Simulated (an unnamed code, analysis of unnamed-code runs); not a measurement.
# F centre in CaF2: optical absorption band against experiment, part 2 of 2

Subject: F centre in CaF2. Wanted: its optical absorption band, in one set-up (LDA, 96-site cell, LDA lattice, 420 eV, k: the zone centre alone). The model is a cell of 96 host atoms with 1 F taken out. The excitation energy is a difference of total energies with one electron moved up within one spin channel. A local or semilocal functional is the cheapest first rung.

unnamed code; LDA, 96-site cell, LDA lattice, 420 eV, k: the zone centre alone.

So far, integral of the absolute spin density (μB): step 2 (relaxation, charge 0) 1.02.

## Step 3: Ground state

Both spins' levels are needed to pick the two between which the electron moves, so the ground state is solved with empty bands.

This step: plane-wave PAW DFT, LDA; single point of a defect supercell.

ground/input.yaml

```yaml
crystal:
  lattice:
    - [10.6523158, 0.0, 0.0]
    - [0.0, 10.6523158, 0.0]
    - [0.0, 0.0, 10.6523158]
  atoms:
    - { symbol: Ca, position: [3.6935e-05, 3.6935e-05, 3.6935e-05] }
    - { symbol: Ca, position: [0.000389894, 0.25004611, 0.25004611] }
[... 3 atom lines left out ...]
    - { symbol: F, position: [0.127349059, 0.375, 0.375] }
    - { symbol: F, position: [0.375, 0.127349059, 0.375] }
    - { symbol: F, position: [0.375, 0.375, 0.127349059] }
[... 6 atom lines left out ...]
    - { symbol: Ca, position: [0.247991832, 0.247991832, 0.502008168] }
[... 3 atom lines left out ...]
    - { symbol: F, position: [0.375, 0.375, 0.622650941] }
[... 6 atom lines left out ...]
    - { symbol: Ca, position: [0.247991832, 0.502008168, 0.247991832] }
[... 3 atom lines left out ...]
    - { symbol: F, position: [0.375, 0.622650941, 0.375] }
[... 15 atom lines left out ...]
    - { symbol: F, position: [0.375515483, 0.625478497, 0.625478497] }
[... 2 atom lines left out ...]
    - { symbol: Ca, position: [0.502008168, 0.247991832, 0.247991832] }
[... 3 atom lines left out ...]
    - { symbol: F, position: [0.622650941, 0.375, 0.375] }
[... 15 atom lines left out ...]
    - { symbol: F, position: [0.625478497, 0.375515483, 0.625478497] }
[... 14 atom lines left out ...]
    - { symbol: Ca, position: [0.502008168, 0.502008168, 0.502008168] }
[... 10 atom lines left out ...]
    - { symbol: F, position: [0.875, 0.875, 0.875] }
basis:
  ecutwfc: 420
  xc_grid: 2
hamiltonian:
  xc: lda
kpoints:
  mp_grid: { grid: [1, 1, 1] }
magnetization:
  spin_polarized: true
  initial_magnetization: 1
  spin_locking: { lock_magnetization: hard }
scf:
  occupations: { method: fermi_dirac, width: 0.01 }
  max_iter: 120
  n_extra_bands: 30
  lower_state_search: "off"
output:
  forces: true
  eigenvalues: true
  eigenstates: { localisation: true }
checkpoint:
  write: "../ground.run"
  compress: false
  write_wavefunctions: true
  write_every: 100000
```

The run is started by

```console
> dft run input.yaml --threads 2 --pin off --max-ram 4710MiB --backend cpu --events-out ev --progress --plain --runs-dir out
```

Numbers of over 12 decimals in the logs are rounded to 6 here.

The log of the run:

```text
[...]
Warning: the band count 411 (scf.n_extra_bands) hosts the net moment |M| = 1.0000 μB (N_el = 761) but caps the reachable moment at 2·n_bands − N_el = 61.0000 μB, below the 476 bands that the automatic rule leaves for it — a moment growing past the seed, or [...]
[...]
Crystal: 95 atoms, lattice volume = 1208.738 Å³
Basis set: ecut = 420 eV, 23583 PW (Γ), exchange–correlation on 144×144×144 points (8 copies of the dense FFT grid, shifted against one another)
Bands: 411, of which v1, the nominal top of the filled ones, is band 381 counted from 1 (380 counted from 0)
Symmetry: 24 space group operations
[...]
k-points: 1
[...]
Starting moments: Σ|m| = 1 μB on 95 of 95 sites
[...]
--- Forces (eV/Å), atoms counted from 1 ---
  atom   1  Ca     0.00007780     0.00007780     0.00007780
  atom   2  Ca    -0.00523627    -0.00360391    -0.00360391
  [... 3 atoms left out ...]
  atom   6  F      0.00464996     0.00000000     0.00000000
  atom   7  F     -0.00000000     0.00464996    -0.00000000
  atom   8  F     -0.00000000     0.00000000     0.00464996
  [... 6 atoms left out ...]
  atom  15  Ca     0.00566131     0.00566131    -0.00566131
  [... 3 atoms left out ...]
  atom  19  F     -0.00000000     0.00000000    -0.00464996
  [... 6 atoms left out ...]
  atom  26  Ca     0.00566131    -0.00566131     0.00566131
  [... 3 atoms left out ...]
  atom  30  F     -0.00000000    -0.00464996    -0.00000000
  [... 18 atoms left out ...]
  atom  49  Ca    -0.00566131     0.00566131     0.00566131
  [... 3 atoms left out ...]
  atom  53  F     -0.00464996    -0.00000000     0.00000000
  [... 30 atoms left out ...]
  atom  84  Ca    -0.00566131    -0.00566131    -0.00566131
  [... 11 atoms left out ...]
  max |Σ_I F_I| component: 2.26e-17 eV/Å
--- Band table (eV) ---
[...]
[key lines of the parts left out:]
SCF converged after 11 iterations
Magnetization: 1.0000 μB (381.0000 up, 380.0000 down)
Free energy (F): -106935.104836 eV
Fermi energy:    9.961002 (↑ 10.356787, ↓ 6.982160) eV
```

Wall time 79 s (2 threads of Arm Neoverse V2, shared host); peak memory 2.6 GiB.

Numbers from this step:

```
free energy                           : -106935.1048 eV
total moment                          : 1 μB
integral of the absolute spin density : 1.016 μB
spin contamination                    : 5.40e-4
```

States next to the filling edge at the first k-point, on the run's own zero (eigenstates.tsv). The participation number counts the atoms that a state is spread over, of 95; bands count from 0.

```csv
spin,band,energy (eV),occupation,participation,largest share on,share
down,374,3.488,1.00,49.1,F45,0.03
down,375,3.488,1.00,49.7,F35,0.03
down,376,3.488,1.00,49.4,F79,0.03
down,377,3.578,1.00,60.2,F89,0.02
down,378,3.578,1.00,60.1,F44,0.02
down,379,3.578,1.00,60.2,F20,0.02
down,380,10.376,0.00,18.3,Ca15,0.10
down,381,11.315,0.00,61.0,Ca15,0.05
down,382,11.643,0.00,67.6,Ca26,0.04
down,383,11.643,0.00,72.8,Ca84,0.03
down,384,11.643,0.00,68.0,Ca84,0.04
up,375,3.487,1.00,50.5,F35,0.03
up,376,3.487,1.00,50.5,F35,0.03
up,377,3.576,1.00,59.7,F66,0.02
up,378,3.576,1.00,59.8,F68,0.02
up,379,3.576,1.00,59.7,F90,0.02
up,380,9.546,1.00,11.0,Ca15,0.13
up,381,11.167,0.00,87.7,Ca15,0.02
up,382,11.584,0.00,45.8,Ca15,0.06
up,383,11.584,0.00,48.4,Ca84,0.06
up,384,11.584,0.00,48.0,Ca84,0.06
up,385,11.893,0.00,48.9,Ca26,0.05
```

Under LDA at the zone centre alone, the highest filled state is spin up, spread over 11 of 95 atoms, and the lowest empty one, 0.83 eV above it, is spin down, spread over 18 of 95 atoms.

The atoms' spheres hold 0.19 of the 1 μB, none over 0.03 μB.

## Step 4: Excited state at the ground state's structure

One electron is moved to the upper level and held there by its overlap; at the ground state's structure the energy difference is the vertical absorption.

This step: plane-wave PAW DFT, LDA; single point of a defect supercell.

excited/input.yaml, as its differences from ground/input.yaml of step 3:

```diff
@@ -44,4 +44,9 @@
 scf:
-  occupations: { method: fermi_dirac, width: 0.01 }
-  max_iter: 120
+  occupations:
+    method: fermi_dirac
+    width: 0.01
+    excite:
+      from: { channel: up, k: 0, band: v1, track: overlap }
+      to: { channel: up, k: 0, band: [c2, c4], track: overlap }
+  max_iter: 150
   n_extra_bands: 30
@@ -50,6 +55,5 @@
   forces: true
-  eigenvalues: true
-  eigenstates: { localisation: true }
 checkpoint:
-  write: "../ground.run"
+  read: "../ground.run"
+  write: "../excited.run"
   compress: false
```

The log of the run:

```text
[...]
Crystal: 95 atoms, lattice volume = 1208.738 Å³
Basis set: ecut = 420 eV, 23583 PW (Γ), exchange–correlation on 144×144×144 points (8 copies of the dense FFT grid, shifted against one another)
Bands: 411, of which v1, the nominal top of the filled ones, is band 381 counted from 1 (380 counted from 0)
Symmetry: 24 space group operations
[...]
k-points: 1
Excitation: hole v1 ↑ at k 0, (0, 0, 0); particle c2 to c4 ↑ at k 0, (0, 0, 0); 1.000000e0 electrons a cell; the bands as a deck names them, k counted from 0 among the points solved; in brackets its point in fractional reciprocal coordinates
[...]
Starting moments: Σ|m| = 1 μB on 95 of 95 sites; this step starts from the density that it was given
[...]
--- Forces (eV/Å), atoms counted from 1 ---
  atom   1  Ca     0.00325997     0.00325997     0.00325997
  atom   2  Ca    -0.02160791    -0.06369211    -0.06369211
  [... 3 atoms left out ...]
  atom   6  F      0.38513077     0.00000000    -0.00000000
  atom   7  F     -0.00000000     0.38513077     0.00000000
  atom   8  F     -0.00000000     0.00000000     0.38513077
  [... 6 atoms left out ...]
  atom  15  Ca    -0.42563352    -0.42563352     0.42563352
  [... 3 atoms left out ...]
  atom  19  F     -0.00000000     0.00000000    -0.38513077
  [... 6 atoms left out ...]
  atom  26  Ca    -0.42563352     0.42563352    -0.42563352
  [... 3 atoms left out ...]
  atom  30  F     -0.00000000    -0.38513077     0.00000000
  [... 18 atoms left out ...]
  atom  49  Ca     0.42563352    -0.42563352    -0.42563352
  [... 3 atoms left out ...]
  atom  53  F     -0.38513077     0.00000000    -0.00000000
  [... 30 atoms left out ...]
  atom  84  Ca     0.42563352     0.42563352     0.42563352
  [... 11 atoms left out ...]
  max |Σ_I F_I| component: 5.25e-16 eV/Å
--- Band table (eV) ---
[...]
[key lines of the parts left out:]
Converged-ψ floor refinement (derivative, response, wavefunction or occupation consumer): ⟨swp⟩=2.0  Hψ=1648  notcnv=0
SCF converged after 12 iterations
Magnetization: 1.0000 μB (381.0000 up, 380.0000 down)
Free energy (F): -106932.825218 eV
Fermi energy:    6.490493 (↑ 7.404837, ↓ 6.487501) eV  (of the remaining states, beside the excitation)
```

Run time: 71 s. Hardware: 2 threads; peak memory 2.5 GiB; 2.3 min of CPU time.

Numbers from this step:

```yaml
free_energy: -106932.8252 eV
total_moment: 1 μB
integral_of_the_absolute_spin_density: 1.003 μB
spin_contamination: 3.29e-4
```

## Step 5: Summary of results

```json
{"difference of the two Kohn-Sham levels": "2.04 eV", "vertical absorption energy": "2.28 eV", "time of the whole chain": "5.5 min on 2 threads"}
```

Vertical absorption energy: computed 2.28 eV, measured 3.3 eV; 1.02 eV below the measurement. The excited 2p-like state of an F centre is diffuse and lies near the conduction band, so small cells and semilocal functionals mix it with band states. The measured peak is a vertical transition broadened by phonons.

[Logs are printed without paths, hosts, clocks, repeated set-up lines and the standing remarks that a program may print on its own settings, such as how far it seeks lower states.]

[Hosts, paths, dates, database ids (printed as entryN), source tags and the programs' standing remarks are cut or masked in the printed files.]

[For some hosts the program warned that the k-mesh of the response run may be too coarse for force constants and the static dielectric constant; such warnings are not shown here.]
